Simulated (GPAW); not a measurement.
# Collinear magnetic orders of FeAs (Westerveldite) with GPAW

Aim: find out whether FeAs (Westerveldite) carries moments, and which collinear order costs least.

Calculated with GPAW 26.7.0; PBE; plane waves with GPAW's PAW setups, scalar-relativistic.

**Measured values to reproduce.**

For FeAs, MnP-type (B31) orthorhombic (powder, earlier literature measurement), “Elucidation of the helical spin structure of FeAs” (2017, arxiv:1702.07660) quotes earlier work: moment (ordered moment per Fe in the helical state) 0.5 μB [Literature value from early powder refinement assuming a simple helix, a model later …].

The database entry behind the starting cell differs from later determinations by our own check (old inner coordinates), so it need not match the best structure at ambient conditions.

**1. The starting structure**

It takes space group Pnma (No. 62, orthorhombic). The conventional cell has a = 5.439 Å, b = 3.373 Å, c = 6.028 Å, α = 90.00°, β = 90.00°, γ = 90.00°. Nearest to Fe lie 6 As at 2.34 to 2.57 Å. As has 6 Fe at 2.34 to 2.57 Å nearest. Farther neighbours are not listed.

**2. Run 1 (ferro ++++)**

The parallel start comes first: it fits the smallest cell, keeps the most symmetry and shows whether parallel moments form.

order1.py reads:

```python
import json
import numpy as np
from ase import Atoms
from ase.parallel import paropen, parprint
from gpaw import GPAW

atoms = Atoms(['Fe', 'Fe', 'Fe', 'Fe', 'As', 'As', 'As', 'As'],
    cell=[[5.439, 0.0, 0.0],
         [0.0, 3.373, 0.0],
         [0.0, 0.0, 6.028]],
    scaled_positions=[[0.99, 0.75, 0.19],
         [0.01, 0.25, 0.81],
         [0.51, 0.25, 0.69],
         [0.49, 0.75, 0.31],
         [0.8, 0.75, 0.58],
         [0.2, 0.25, 0.42],
         [0.7, 0.25, 0.08],
         [0.3, 0.75, 0.92]],
    pbc=True,
    magmoms=[2.8, 2.8, 2.8, 2.8, 0.0, 0.0, 0.0, 0.0])
atoms.calc = GPAW(mode={'name': 'pw', 'ecut': 550},
    xc='PBE',
    kpts={'size': (8, 12, 6), 'gamma': True},
    occupations={'name': 'fermi-dirac', 'width': 0.05},
    convergence={'density': 1e-05, 'energy': 1e-05},
    maxiter=200,
    txt='order1.txt')
e = atoms.get_potential_energy(force_consistent=True)
res = {'free_energy': e, 'energy_sigma0': atoms.get_potential_energy(), 'fermi_energy': atoms.calc.get_fermi_level()}
res['moments'] = atoms.get_magnetic_moments().tolist()
res['total'] = atoms.get_magnetic_moment()
parprint('site moments (muB):', np.round(res['moments'], 3))
parprint(f"total moment: {res['total']:.3f} muB")
parprint(f'free energy: {e:.6f} eV')
atoms.calc.write('order1.gpw')
with paropen('results.json', 'w') as f:
    json.dump(res, f)
```

Started as:

```console
$ OMP_NUM_THREADS=1 mpirun -n 4 gpaw python order1.py > order1.log
```

Numbers of over 12 decimals in the logs are rounded to 6 here.

The log of the run:

```text
site moments (muB): [ 0.756  0.756  0.756  0.756 -0.033 -0.033 -0.033 -0.033]
total moment: 2.819 muB
free energy: -56.143893 eV

--- order1.txt ---
Input parameters:
  mode=PW(ecut=550),
  convergence={'density': 1e-05, 'energy': 1e-05},
  kpts=MonkhorstPack(size=(8, 12, 6), gamma=True),
  maxiter=200,
  occupations=Occupations(name='fermi-dirac', width=0.05),
  xc=XC(name='PBE')

Diagonalizing LCAO Hamiltonian
Converting LCAO to pw mode
   .------------.
  /|  As        |
 * |            |
 |Fe         As |
 | |    Fe      |
 | |     Fe     |
 | |As         Fe
 | .------------.
 |/        As  /
 *------------*

Atoms  # Å, Bohr magnetons
|   | symbol |        x |        y |        z |    initial magnetic moments |
|---|--------|----------|----------|----------|-----------------------------|
| 0 |     Fe | 5.384610 | 2.529750 | 1.145320 | ( 0.0000,  0.0000,  2.8000) |
| 1 |     Fe | 0.054390 | 0.843250 | 4.882680 | ( 0.0000,  0.0000,  2.8000) |
| 2 |     Fe | 2.773890 | 0.843250 | 4.159320 | ( 0.0000,  0.0000,  2.8000) |
| 3 |     Fe | 2.665110 | 2.529750 | 1.868680 | ( 0.0000,  0.0000,  2.8000) |
| 4 |     As | 4.351200 | 2.529750 | 3.496240 | ( 0.0000,  0.0000,  0.0000) |
| 5 |     As | 1.087800 | 0.843250 | 2.531760 | ( 0.0000,  0.0000,  0.0000) |
| 6 |     As | 3.807300 | 0.843250 | 0.482240 | ( 0.0000,  0.0000,  0.0000) |
| 7 |     As | 1.631700 | 2.529750 | 5.545760 | ( 0.0000,  0.0000,  0.0000) |

Unit cell  # Å
| periodic |        x |        y |        z |  lengths |    angles |
|----------|----------|----------|----------|----------|-----------|
|      yes | 5.439000 | 0.000000 | 0.000000 | 5.439000 | 90.000000 |
|      yes | 0.000000 | 3.373000 | 0.000000 | 3.373000 | 90.000000 |
|      yes | 0.000000 | 0.000000 | 6.028000 | 6.028000 | 90.000000 |

Number of symmetries: 2

BZ-sampling:
  Number of BZ points: 576
  Number of IBZ points: 292

  Monkhorst-Pack size: [8, 12, 6]
  Monkhorst-Pack shift: [0.0625, 0.041667, 0.083333]

K-points  # in reciprocal-cell coordinates
|     |                                coordinates |     weight |
|-----|--------------------------------------------|------------|
|   0 | (  0.00000000,  -0.00000000,   0.00000000) | 0.00173611 |
|   1 | (  0.00000000,  -0.00000000,   0.16666667) | 0.00347222 |
|   2 | (  0.00000000,  -0.00000000,   0.33333333) | 0.00347222 |
|   3 | (  0.00000000,  -0.00000000,   0.50000000) | 0.00173611 |
|   4 | (  0.00000000,   0.08333333,  -0.33333333) | 0.00347222 |
|   5 | (  0.00000000,   0.08333333,  -0.16666667) | 0.00347222 |
|   6 | (  0.00000000,   0.08333333,   0.00000000) | 0.00347222 |
|   7 | (  0.00000000,   0.08333333,   0.16666667) | 0.00347222 |
|   8 | (  0.00000000,   0.08333333,   0.33333333) | 0.00347222 |
|   9 | (  0.00000000,   0.08333333,   0.50000000) | 0.00347222 |
| ... |                                            |            |
| 291 | (  0.50000000,   0.50000000,   0.50000000) | 0.00173611 |

Plane wave coefficients: 3263
Cutoff: 550.0 eV

Spin-components: 2 (collinear spins)
Bands:           42
Projectors:      44
Spin-degeneracy: 1
Datatype:        complex128

Parallelization:
  kpt:    4
  domain: 1
  band:   1

Density:
  Valence electrons: 52.0
  Components: 2
  Grid points: [30 20 35]
  Charge: 0.0  # |e|

Potential:
  Grid points: [30 20 35]

species:
  Fe:
    name:    Iron
    Z:       26.0
    valence: 8
    core:    18
    charge:  0.0  # [|e|]
    compensation charges:
      type: gauss
      rc: 0.33  # [Å]
      lmax: 2
    cutoffs:
      filter: 2.06  # [Å]
      core: 2.67  # [Å]
    projectors
    | kind |    occ | energy [eV] | rcut [Å] |
    |------|--------|-------------|----------|
    |   4s |  2.000 |      -5.291 |    1.164 |
    |   4p |  0.000 |      -1.326 |    1.058 |
    |   3d |  6.000 |      -7.505 |    1.058 |
    |    s |        |      21.920 |    1.164 |
    |    p |        |      25.885 |    1.058 |
    |    d |        |      19.706 |    1.058 |

    Using partial waves for Fe as LCAO basis

  As:
    name:    Arsenic
    Z:       33.0
    valence: 5
    core:    28
    charge:  0.0  # [|e|]
    compensation charges:
      type: gauss
      rc: 0.33  # [Å]
      lmax: 2
    cutoffs:
      filter: 1.87  # [Å]
      core: 2.96  # [Å]
    projectors
    | kind |    occ | energy [eV] | rcut [Å] |
    |------|--------|-------------|----------|
    |   4s |  2.000 |     -14.487 |    1.058 |
    |   4p |  3.000 |      -5.196 |    1.058 |
    |    s |        |      12.725 |    1.058 |
    |    p |        |      22.016 |    1.058 |
    |    d |        |       0.000 |    1.058 |

    Using partial waves for As as LCAO basis

Reference energy: -384489.712800  # eV

eigensolver:
  PPCG
  Converge bands: occupied
  niter=2

density mixing:
  MSR1-Mixer
  Pratt-step length: 0.05
  Maximum mixing coefficient: 0.75
  Old densities: 10
  SVD Regularization: 0.005
  Good broyden scale: 1.0
  Trust region scale: 1.0
  Backstep threshold: 4.0
  History deletion threshold: 6.0
  Fourier metric: weight=20.0, sigma=0.015

occupation numbers:
  Fermi-Dirac:
    width: 0.0500  # eV

poisson solver:
  ecut: 4400.0  # eV

xc functional:
  name: PBE with 2 nearest neighbor stencil

convergence criteria:
- Maximum integral of absolute [dens]ity change: 1e-05 electrons / valence electron
- Maximum [total energy] change in last 3 cyles: 1e-05 eV / valence electron
- Maximum integral of absolute [eigenst]ate change: 4e-08 eV^2 / valence electron
maximum number of iterations: 200

SCF iterations
|iter     |      energy | eigst |  dens |  magmom |
|---------|-------------|-------|-------|---------|
|iter:   1|  -56.242876 | +0.44 |       | +11.2151|
|iter:   2|  -55.702099 | -1.32 | -0.73 | +10.9790|
|iter:   3|  -55.400503 | -1.70 | -0.83 | +10.0421|
|iter:   4|  -55.582374 | -2.02 | -1.00 |  +8.5336|
|iter:   5|  -55.857300 | -2.38 | -1.27 |  +6.6495|
|iter:   6|  -57.449526 | -1.68 | -1.53 |  +6.0062|
|iter:   7|  -56.028158 | -1.96 | -0.90 |  +5.2935|
|iter:   8|  -56.041997 | -2.31 | -1.36 |  +4.3595|
|iter:   9|  -56.077767 | -2.40 | -1.63 |  +3.3805|
|iter:  10|  -56.102331 | -2.63 | -1.73 |  +3.3583|
|iter:  11|  -56.102341 | -2.95 | -2.01 |  +3.2852|
|iter:  12|  -56.110310 | -3.23 | -2.28 |  +3.0478|
|iter:  13|  -56.111121 | -3.67 | -2.31 |  +2.9661|
|iter:  14|  -56.112496 | -4.12 | -2.65 |  +2.9214|
|iter:  15|  -56.112900 | -4.43 | -2.89 |  +2.8509|
|iter:  16|  -56.112855c| -5.37 | -3.20 |  +2.8214|
|iter:  17|  -56.112805c| -6.09 | -3.44 |  +2.8150|
|iter:  18|  -56.112788c| -6.69 | -3.83 |  +2.8158|
|iter:  19|  -56.112785c| -6.96 | -4.13 |  +2.8194|
|iter:  20|  -56.112782c| -7.64c| -4.51 |  +2.8197|
|iter:  21|  -56.112777c| -7.67c| -4.74 |  +2.8196|
|iter:  22|  -56.112777c| -7.65c| -4.89 |  +2.8199|
|iter:  23|  -56.112777c| -7.82c| -4.77 |  +2.8196|
|iter:  24|  -56.112778c| -8.31c| -5.13c|  +2.8193|

Converged in 24 steps
Energy contributions relative to reference atoms: (reference = -384489.712800)

Energy contributions:
  Kinetic:          73.427616
  Coulomb:         -62.069149
  Zero:              0.245965
  External:          0.000000
  Xc:              -67.686095
  Entropy:          -0.062229
  Spinorbit:         0.000000
  ----------------------------
  Free energy:     -56.143893
  Extrapolated:    -56.112778

dipole moment: (-0.000132, -0.000082, -0.000147)  # |e|*Ang

Total magnetic moment: (0.000000, 0.000000, 2.819346)

Local magnetic moments
|        x |        y |         z |
|----------|----------|-----------|
| 0.000000 | 0.000000 |  0.756204 |  # Fe   0
| 0.000000 | 0.000000 |  0.756204 |  # Fe   1
| 0.000000 | 0.000000 |  0.756054 |  # Fe   2
| 0.000000 | 0.000000 |  0.756054 |  # Fe   3
| 0.000000 | 0.000000 | -0.033454 |  # As   4
| 0.000000 | 0.000000 | -0.033454 |  # As   5
| 0.000000 | 0.000000 | -0.033458 |  # As   6
| 0.000000 | 0.000000 | -0.033458 |  # As   7

Fermi level: 10.143
Eigenvalues  # (at kpt = [0.000, -0.000, 0.000])
| band index |      eig [eV] | occ [0-1] |      eig [eV] | occ [0-1] |
|------------|---------------|-----------|---------------|-----------|
|          0 |        -4.324 |     1.000 |        -4.358 |     1.000 |
|        ... |               |           |               |           |
|         19 |         8.613 |     1.000 |         9.284 |     1.000 |
|         20 |         8.721 |     1.000 |         9.536 |     1.000 |
|         21 |         8.865 |     1.000 |         9.553 |     1.000 |
|         22 |         9.016 |     1.000 |         9.560 |     1.000 |
|         23 |         9.178 |     1.000 |         9.701 |     1.000 |
|         24 |         9.363 |     1.000 |         9.958 |     0.976 |
|         25 |         9.470 |     1.000 |         9.960 |     0.975 |
|         26 |         9.558 |     1.000 |        10.318 |     0.029 |
|         27 |         9.949 |     0.980 |        10.753 |     0.000 |
|         28 |        10.720 |     0.000 |        11.257 |     0.000 |
|         29 |        11.150 |     0.000 |        11.852 |     0.000 |
|         30 |        12.657 |     0.000 |        12.764 |     0.000 |
|         31 |        12.810 |     0.000 |        12.912 |     0.000 |
|         32 |        12.991 |     0.000 |        13.078 |     0.000 |
|         33 |        13.413 |     0.000 |        13.609 |     0.000 |
|         34 |        13.493 |     0.000 |        13.853 |     0.000 |
|        ... |               |           |               |           |
|         41 |        18.760 |     0.000 |        20.484 |     0.000 |

No gap
No difference between direct/indirect transitions
```

The job ended after 7.8 min (4 MPI ranks of Intel Xeon Platinum 8559C (Emerald Rapids), shared host; peak memory 2.4 GiB; 31 min of CPU time).

Spin moment in the augmentation sphere by atom:

| atom | spin moment in the augmentation sphere (μB) |
| --- | --- |
| Fe1 | 0.756 |
| Fe2 | 0.756 |
| Fe3 | 0.756 |
| Fe4 | 0.756 |
| As5 | -0.033 |
| As6 | -0.033 |
| As7 | -0.033 |
| As8 | -0.033 |

Numbers from this step:

```yaml
magnetization: 2.819 μB
final_state: ferromagnetic
```

After 24 cycles the largest moment stands at 0.756 μB.

(Part 1 of 2 ends here.)

[Logs and program files are shortened in this print: banners, set-up blocks, solver, clock and traceback lines can be left out without a mark of their own.]

[Logs are printed without paths, hosts, clocks, repeated set-up lines and the standing remarks that a program may print on its own settings, such as how far it seeks lower states.]

[Hosts, paths, dates, database ids (printed as entryN), source tags and the programs' standing remarks are cut or masked in the printed files.]

[Where a cell is said to come from a database of computed structures, the database is the Materials Project.]
